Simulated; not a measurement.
# K2S (Fm-3m):V_S, thermodynamic levels from a 24-atom cell

Wanted: the transition levels of a vacancy in K2S (Fm-3m), from a cell of 24 host atoms with 1 S taken out.

Main program and level: unnamed code; place-levels on HSE06 runs: charge-transition levels and formation energies with image-charge correction and potential alignment at the atomic sites.

In doubt: a hybrid run on one k-point (in some of the runs), which bears on gaps, levels and energies.

### 1. The structure

The cell holds 23 atoms: 16 K and 7 S. Cell: a = 10.553 Å, b = 10.553 Å, c = 10.553 Å, α = 60.0°, β = 60.0°, γ = 60.0°. It derives from K2S (space group Fm-3m). Nearest the centre at fractional (0.500, 0.500, 0.500): K7 at 3.23 Å, K13 at 3.23 Å, K23 at 3.23 Å, K11 at 3.23 Å, K4 at 3.23 Å, K17 at 3.23 Å, K20 at 3.23 Å, K1 at 3.23 Å.

As a file:

```xyz
23
Lattice="0.0000 7.4621 7.4621 7.4621 0.0000 7.4621 7.4621 7.4621 0.0000" Properties=species:S:1:pos:R:3 pbc="T T T"
K     5.5966    5.5966    5.5966
K     1.8655    1.8655    1.8655
S     0.0000    0.0000    0.0000
K     9.3276    9.3276    5.5966
K     5.5966    5.5966    1.8655
S     3.7310    3.7310    0.0000
K     9.3276    5.5966    9.3276
K     5.5966    1.8655    5.5966
S     3.7310    0.0000    3.7310
K    13.0586    9.3276    9.3276
K     9.3276    5.5966    5.5966
S     7.4621    3.7310    3.7310
K     5.5966    9.3276    9.3276
K     1.8655    5.5966    5.5966
S     0.0000    3.7310    3.7310
K     9.3276   13.0586    9.3276
K     5.5966    9.3276    5.5966
S     3.7310    7.4621    3.7310
K     9.3276    9.3276   13.0586
K     5.5966    5.5966    9.3276
S     3.7310    3.7310    7.4621
K    13.0586   13.0586   13.0586
K     9.3276    9.3276    9.3276
```

Known beforehand: the electronic dielectric constant, 3.16, and the static one, 6.15, from a response run on this crystal (DFPT, PBEsol) at that run's own cell.

The cell's shortest repeat is 10.6 Å.

### 2. Charge states

Levels follow from differences of total energies between charge states.

The cell holds 1 electron fewer than the neutral one, with a uniform background that keeps it neutral on the whole. The electron count is odd, so at least one spin is unpaired; this run locks the moment at 1 μB.

One state's input; the others differ in charge, spin, start and seed, and in occupations where the table says so.

qp1_M1.ideal/input.yaml

```yaml
crystal:
  lattice:
    - [0.0, 3.7310379, 3.7310379]
    - [3.7310379, 0.0, 3.7310379]
    - [3.7310379, 3.7310379, 0.0]
  atoms:
    - { symbol: K, position: [0.75, 0.75, 0.75] }
    - { symbol: K, position: [0.25, 0.25, 0.25] }
    - { symbol: S, position: [0.0, 0.0, 0.0] }
  supercell: [2, 2, 2]
  defects: [{ vacancy: 23 }]
total_charge: 1
basis:
  ecutwfc: 420
  xc_grid: 2
hamiltonian:
  xc: pbe
kpoints:
  mp_grid: { grid: [1, 1, 1] }
magnetization:
  spin_polarized: true
  initial_magnetization: 1
  spin_locking: { lock_magnetization: hard }
scf:
  occupations: { method: fermi_dirac, width: 0.01 }
  max_iter: 100
output:
  forces: true
  charged_corrections:
    epsilon: 3.16
    static_epsilon: 6.15
    defect_position: [0.5, 0.5, 0.5]
  eigenvalues: true
checkpoint:
  write: "../qp1_M1.ideal.run"
  compress: false
  write_wavefunctions: false
  write_every: 100000
```

The run is started by

```
$ dft run input.yaml --threads 4 --pin off --max-ram 9420MiB --backend cpu --events-out ev --progress --plain --runs-dir out
```

Exact exchange opens the gap and lessens the self-interaction that spreads bound carriers; this run is a single point, since a relaxation would cost many times more.

The run of this state that the levels use, under HSE06:

qp1_M1.hyb/input.yaml

```yaml
crystal:
  checkpoint: "../qp1_M1.relax.run"
  host: checkpoint
total_charge: 1
basis:
  ecutwfc: 420
  xc_grid: 2
hamiltonian:
  xc: hse06
kpoints:
  mp_grid: { grid: [1, 1, 1] }
magnetization:
  spin_polarized: true
  initial_magnetization: 1
  spin_locking: { lock_magnetization: hard }
scf:
  occupations: { method: fermi_dirac, width: 0.01 }
  max_iter: 100
output:
  forces: true
  charged_corrections:
    epsilon: 3.16
    static_epsilon: 6.15
    defect_position: [0.5, 0.5, 0.5]
  eigenvalues: true
  eigenstates: { localisation: true }
  populations: true
  efg: {}
  write_density: true
  write_potential: true
  volumetric_format: npy
checkpoint:
  read: "../qp1_M1.relax.run"
  write: "../qp1_M1.hyb.run"
  compress: false
  write_wavefunctions: false
  write_every: 100000
```

First single points under PBE at the zone centre alone; times on 4 threads of Arm Neoverse V1, shared host:

| charge | moment (μB) | occupations | outcome | time |
| --- | --- | --- | --- | --- |
| 0 | 0 | fermi-dirac | converged | 2.5 s |
| +1 | 1 | fermi-dirac | converged | 6.2 s |
| +2 | 0 | fermi-dirac | converged | 4.2 s |

Relaxations under PBE at the zone centre alone; times on 4 threads of Arm Neoverse V1, shared host:

| charge | moment (μB) | occupations | outcome | steps | largest displacement against the far atoms (Å) | time |
| --- | --- | --- | --- | --- | --- | --- |
| 0 | 0 | fixed | converged | 4 | 0.15 | 7 s |
| +1 | 1 | fixed | converged | 4 | 0.23 | 16 s |
| +2 | 0 | fixed | not converged | - | - | 13 s |
| +2 | 0 | fermi-dirac | converged | 4 | 0.39 | 9.4 s |

Single points under HSE06 at the zone centre alone; times on 4 threads of Arm Neoverse V1, shared host:

| charge | moment (μB) | occupations | outcome | time |
| --- | --- | --- | --- | --- |
| 0 | 0 | fermi-dirac | converged | 23 s |
| +1 | 1 | fermi-dirac | converged | 61 s |
| +2 | 0 | fermi-dirac | converged | 22 s |

Distances (Å) from the ideal centre to the nearest atoms after relaxation with PBE:

| charge | moment (μB) | 1. | 2. | 3. | 4. | 5. | 6. |
| --- | --- | --- | --- | --- | --- | --- | --- |
| 0 | 0 | K 3.37 | K 3.37 | K 3.38 | K 3.38 | K 3.38 | K 3.38 |
| +1 | 1 | K 3.45 | K 3.45 | K 3.46 | K 3.46 | K 3.46 | K 3.46 |
| +2 | 0 | K 3.61 | K 3.61 | K 3.61 | K 3.61 | K 3.61 | K 3.62 |

### 3. Placing the levels, PBE, the zone centre alone

levels.ideal.yaml

```yaml
host:
  run: host.ideal.run
states: [q0.ideal.run, qp1_M1.ideal.run, qp2.ideal.run]
chemical_potentials:
  S:
    energy: -902.046358
    dataset: "<sha256 of the dataset>"
```

The run is started by

```
$ dft place-levels levels.ideal.yaml -- --threads 4 --pin off --max-ram 9420MiB
```

Numbers of over 12 decimals in the logs are rounded to 6 here.

Log:

```text
(+2/+1) 0.000 eV above the valence edge (-1.642 eV without the band-filling correction), 2.293 eV under the conduction edge; its two readings part by 0.043 eV
(+1/0) 0.497 eV above the valence edge, 1.795 eV under the conduction edge; its two readings part by 0.025 eV
formation energy of charge +2: +2.638 eV with the Fermi level at the valence edge
formation energy of charge +1: +2.638 eV with the Fermi level at the valence edge
formation energy of charge 0: +3.135 eV with the Fermi level at the valence edge
  edges by pbe, gap 2.293 eV; the host is sampled to repeats of 10.55 Å
[... the lines on each state left out ...]
```

Elapsed: 0.09 s, on 4 threads of Arm Neoverse V1, shared host.

Under PBE the gap is 2.29 eV, (+2/+1) 0.00 (with band filling), (+1/0) 0.50 eV.

### 4. Placing the levels, PBE, the zone centre alone

levels.relax.yaml is levels.ideal.yaml with these lines changed:

```diff
-  run: host.ideal.run
-states: [q0.ideal.run, qp1_M1.ideal.run, qp2.ideal.run]
+  run: host.relax.run
+states: [q0.relax.run, qp1_M1.relax.run]
```

The run is started by

```
$ dft place-levels levels.relax.yaml -- --threads 4 --pin off --max-ram 9420MiB
```

Log:

```text
(+1/0) 1.097 eV above the valence edge, 1.196 eV under the conduction edge
formation energy of charge +1: +1.865 eV with the Fermi level at the valence edge
formation energy of charge 0: +2.962 eV with the Fermi level at the valence edge
  edges by pbe, gap 2.293 eV; the host is sampled to repeats of 10.55 Å
[... the lines on each state left out ...]
```

It took 0.08 s on 4 threads of Arm Neoverse V1, shared host.

Under PBE the gap is 2.29 eV, (+1/0) 1.10 eV.

### 5. What a wrong or other choice does

In this try the input is made faulty on purpose, to show what that does.

Another version of the file is tried.

levels.relax.try.yaml is levels.relax.yaml with these lines changed:

```diff
-  run: host.relax.run
+  run: q0.relax.run
```

The run is started by

```
$ dft place-levels levels.relax.try.yaml -- --threads 4 --pin off --max-ram 9420MiB
```

Log:

```text
Error: states: the alignment at the far atoms does not stand for every charged run (states[1] (qp1_M1.relax.run): the host's input states another crystal for its own host (crystal.defects, crystal.host), or one that it stands over 0.0002 Å off (half a bond, [...]
```

Elapsed: 0.08 s, on 4 threads of Arm Neoverse V1, shared host.

The change: a defect cell named as host.

The command refused this file.

### 6. Placing the levels, PBE, one point at (¼, ¼, ¼)

The energy is taken again at one point at (¼, ¼, ¼), on the same structure.

qp1_M1.quarter/input.yaml, as its differences from qp1_M1.hyb/input.yaml of step 2:

```diff
@@ -8,5 +8,5 @@
 hamiltonian:
-  xc: hse06
+  xc: pbe
 kpoints:
-  mp_grid: { grid: [1, 1, 1] }
+  mp_grid: { grid: [1, 1, 1], shift: [0.25, 0.25, 0.25] }
 magnetization:
@@ -33,3 +33,3 @@
   read: "../qp1_M1.relax.run"
-  write: "../qp1_M1.hyb.run"
+  write: "../qp1_M1.quarter.run"
   compress: false
```

It took 21 s on 4 threads; peak memory 1.4 GiB.

levels.quarter.yaml is levels.relax.try.yaml with these lines changed:

```diff
-  run: q0.relax.run
-states: [q0.relax.run, qp1_M1.relax.run]
+  run: host.quarter.run
+states: [q0.quarter.run, qp1_M1.quarter.run, qp2.quarter.run]
+geometry_from:
+  q0.quarter.run: q0.relax.run
+  qp1_M1.quarter.run: qp1_M1.relax.run
+  qp2.quarter.run: qp2.relax_smeared.run
```

The run is started by

```
$ dft place-levels levels.quarter.yaml -- --threads 4 --pin off --max-ram 9420MiB
```

Log:

```text
(+2/+1) 0.244 eV above the valence edge, 2.063 eV under the conduction edge
(+1/0) 1.400 eV above the valence edge, 0.907 eV under the conduction edge
formation energy of charge +2: +1.783 eV with the Fermi level at the valence edge
formation energy of charge +1: +2.027 eV with the Fermi level at the valence edge
formation energy of charge 0: +3.427 eV with the Fermi level at the valence edge
  edges by pbe, gap 2.307 eV; the host is sampled to repeats of 10.55 Å
[... the lines on each state left out ...]
```

Run time: 0.15 s. Hardware: 4 threads of Arm Neoverse V1, shared host.

Under PBE the gap is 2.31 eV, (+2/+1) 0.24, (+1/0) 1.40 eV.

### 7. Placing the levels, PBE, a 2×2×2 shifted mesh

The energy is taken again at a 2×2×2 shifted mesh, on the same structure.

qp1_M1.mesh/input.yaml

```yaml
crystal:
  checkpoint: "../qp1_M1.relax.run"
  host: checkpoint
total_charge: 1
basis:
  ecutwfc: 420
  xc_grid: 2
hamiltonian:
  xc: pbe
kpoints:
  mp_grid: { grid: [2, 2, 2], shift: [0.5, 0.5, 0.5] }
magnetization:
  spin_polarized: true
  initial_magnetization: 1
  spin_locking: { lock_magnetization: hard }
scf:
  occupations: { method: fermi_dirac, width: 0.01 }
  max_iter: 100
output:
  forces: true
  charged_corrections:
    epsilon: 3.16
    static_epsilon: 6.15
    defect_position: [0.5, 0.5, 0.5]
  eigenvalues: true
checkpoint:
  read: "../qp1_M1.relax.run"
  write: "../qp1_M1.mesh.run"
  compress: false
  write_wavefunctions: false
  write_every: 100000
```

The job ended after 52 s (4 threads; peak memory 2.2 GiB; 3.3 min of CPU time).

levels.mesh.yaml

```yaml
host:
  run: host.mesh.run
states: [q0.mesh.run, qp1_M1.mesh.run, qp2.mesh.run]
geometry_from:
  q0.mesh.run: q0.relax.run
  qp1_M1.mesh.run: qp1_M1.relax.run
  qp2.mesh.run: qp2.relax_smeared.run
chemical_potentials:
  S:
    energy: -902.046358
    dataset: "<sha256 of the dataset>"
```

The run is started by

```
$ dft place-levels levels.mesh.yaml -- --threads 4 --pin off --max-ram 9420MiB
```

Log:

```text
(+2/+1) 0.441 eV above the valence edge, 1.882 eV under the conduction edge
(+1/0) 1.767 eV above the valence edge, 0.556 eV under the conduction edge
formation energy of charge +2: +1.755 eV with the Fermi level at the valence edge
formation energy of charge +1: +2.196 eV with the Fermi level at the valence edge
formation energy of charge 0: +3.963 eV with the Fermi level at the valence edge
  edges by pbe, gap 2.323 eV; the host is sampled to repeats of 21.11 Å
[... the lines on each state left out ...]
```

Run time: 0.15 s. Hardware: 4 threads.

Under PBE the gap is 2.32 eV, (+2/+1) 0.44, (+1/0) 1.77 eV; the stage before (PBE, at other k-points) gave a gap of 2.31 eV and levels within 0.37 eV of these.

### 8. Another choice

In this try the input is made faulty on purpose, to show what that does.

Another version of the file is tried.

levels.mesh.try.yaml is levels.mesh.yaml with these lines changed:

```diff
+defect_position:
+  qp1_M1.mesh.run: [0.8, 0.8, 0.8]
+  qp2.mesh.run: [0.8, 0.8, 0.8]
```

The run is started by

```
$ dft place-levels levels.mesh.try.yaml -- --threads 4 --pin off --max-ram 9420MiB
```

Log:

```text
Error: states: the alignment at the far atoms does not stand for every charged run (states[1] (qp1_M1.mesh.run): no potential alignment: what the cell's atoms and the host's sites leave over but for strayed atoms and the sites that these left (strays [...]
```

Wall time 0.14 s (4 threads of Arm Neoverse V1, shared host).

The change: the charge placed away from the defect.

The command refused this file.

### 9. Placing the levels, PBE, a 2×2×2 Γ-centred mesh

The energy is taken again at a 2×2×2 Γ-centred mesh, on the same structure.

qp1_M1.mesh0/input.yaml, as its differences from qp1_M1.mesh/input.yaml of step 7:

```diff
@@ -10,3 +10,3 @@
 kpoints:
-  mp_grid: { grid: [2, 2, 2], shift: [0.5, 0.5, 0.5] }
+  mp_grid: { grid: [2, 2, 2] }
 magnetization:
@@ -27,3 +27,3 @@
   read: "../qp1_M1.relax.run"
-  write: "../qp1_M1.mesh.run"
+  write: "../qp1_M1.mesh0.run"
   compress: false
```

The job ended after 40 s (4 threads; peak memory 2.7 GiB; 2.5 min of CPU time).

levels.mesh0.yaml

```yaml
host:
  run: host.mesh0.run
states: [q0.mesh0.run, qp1_M1.mesh0.run, qp2.mesh0.run]
geometry_from:
  q0.mesh0.run: q0.relax.run
  qp1_M1.mesh0.run: qp1_M1.relax.run
  qp2.mesh0.run: qp2.relax_smeared.run
chemical_potentials:
  S:
    energy: -902.046358
    dataset: "<sha256 of the dataset>"
```

The run is started by

```
$ dft place-levels levels.mesh0.yaml -- --threads 4 --pin off --max-ram 9420MiB
```

Log:

```text
(+2/+1) 0.444 eV above the valence edge, 1.879 eV under the conduction edge
(+1/0) 1.803 eV above the valence edge, 0.520 eV under the conduction edge
formation energy of charge +2: +1.757 eV with the Fermi level at the valence edge
formation energy of charge +1: +2.201 eV with the Fermi level at the valence edge
formation energy of charge 0: +4.004 eV with the Fermi level at the valence edge
  edges by pbe, gap 2.323 eV; the host is sampled to repeats of 21.11 Å
[... the lines on each state left out ...]
```

It took 0.15 s on 4 threads.

Under PBE the gap is 2.32 eV, (+2/+1) 0.44, (+1/0) 1.80 eV.

### 10. Levels against the band edges, PBE, a 3×3×3 Γ-centred mesh

The energy is taken again at a 3×3×3 Γ-centred mesh, on the same structure.

qp1_M1.mesh3/input.yaml, as its differences from qp1_M1.mesh0/input.yaml of step 9:

```diff
@@ -10,3 +10,3 @@
 kpoints:
-  mp_grid: { grid: [2, 2, 2] }
+  mp_grid: { grid: [3, 3, 3] }
 magnetization:
@@ -27,3 +27,3 @@
   read: "../qp1_M1.relax.run"
-  write: "../qp1_M1.mesh0.run"
+  write: "../qp1_M1.mesh3.run"
   compress: false
```

Run time: 2.8 min. Hardware: 4 threads; peak memory 3.2 GiB.

levels.mesh3.yaml

```yaml
host:
  run: host.mesh3.run
states: [q0.mesh3.run, qp1_M1.mesh3.run, qp2.mesh3.run]
geometry_from:
  q0.mesh3.run: q0.relax.run
  qp1_M1.mesh3.run: qp1_M1.relax.run
  qp2.mesh3.run: qp2.relax_smeared.run
chemical_potentials:
  S:
    energy: -902.046358
    dataset: "<sha256 of the dataset>"
```

The run is started by

```
$ dft place-levels levels.mesh3.yaml -- --threads 4 --pin off --max-ram 9420MiB
```

Log:

```text
(+2/+1) 0.440 eV above the valence edge, 1.883 eV under the conduction edge
(+1/0) 1.764 eV above the valence edge, 0.559 eV under the conduction edge
formation energy of charge +2: +1.755 eV with the Fermi level at the valence edge
formation energy of charge +1: +2.195 eV with the Fermi level at the valence edge
formation energy of charge 0: +3.960 eV with the Fermi level at the valence edge
  edges by pbe, gap 2.323 eV; the host is sampled to repeats of 31.66 Å
[... the lines on each state left out ...]
```

Wall time 0.16 s (4 threads).

Under PBE the gap is 2.32 eV, (+2/+1) 0.44, (+1/0) 1.76 eV; the stage before (PBE, at other k-points) gave a gap of 2.32 eV and levels within 0.04 eV of these.

### 11. What a wrong or other choice does

The levels are placed again with one choice changed, to see how much they rest on it.

levels.mesh3.try.yaml is levels.mesh3.yaml with these lines changed:

```diff
+epsilon: 500.0
+static_epsilon: 500.0
```

The run is started by

```
$ dft place-levels levels.mesh3.try.yaml -- --threads 4 --pin off --max-ram 9420MiB
```

Log:

```text
(+2/+1) 1.157 eV above the valence edge, 1.166 eV under the conduction edge
(+1/0) 2.004 eV above the valence edge, 0.320 eV under the conduction edge
formation energy of charge +2: +0.799 eV with the Fermi level at the valence edge
formation energy of charge +1: +1.956 eV with the Fermi level at the valence edge
formation energy of charge 0: +3.960 eV with the Fermi level at the valence edge
  edges by pbe, gap 2.323 eV; the host is sampled to repeats of 31.66 Å
[... the lines on each state left out ...]
```

The job ended after 0.16 s (4 threads of Arm Neoverse V1, shared host).

The change: a very large dielectric constant, which removes the point-charge term and changes the alignment.

Levels in eV above the valence top; the changed ones are not the defect's:

|  | gap (eV) | (+2/+1) | (+1/0) |
| --- | --- | --- | --- |
| changed | 2.32 | 1.16 | 2.00 |
| as set up | 2.32 | 0.44 | 1.76 |

The largest shift is 0.72 eV.

(Part 1 of 2 ends here.)

[Logs are printed without paths, hosts, clocks, repeated set-up lines and the standing remarks that a program may print on its own settings, such as how far it seeks lower states.]

[Hosts, paths, dates, database ids (printed as entryN), source tags and the programs' standing remarks are cut or masked in the printed files.]

[Where a table of states has a column of steps, it counts the stored structures, which are thinned; the runs took as many ionic steps or more.]

[A defect's name tells the site on which it was built; relaxed atoms can leave that site.]

[For some hosts the program warned that the k-mesh of the response run may be too coarse for force constants and the static dielectric constant; such warnings are not shown here.]
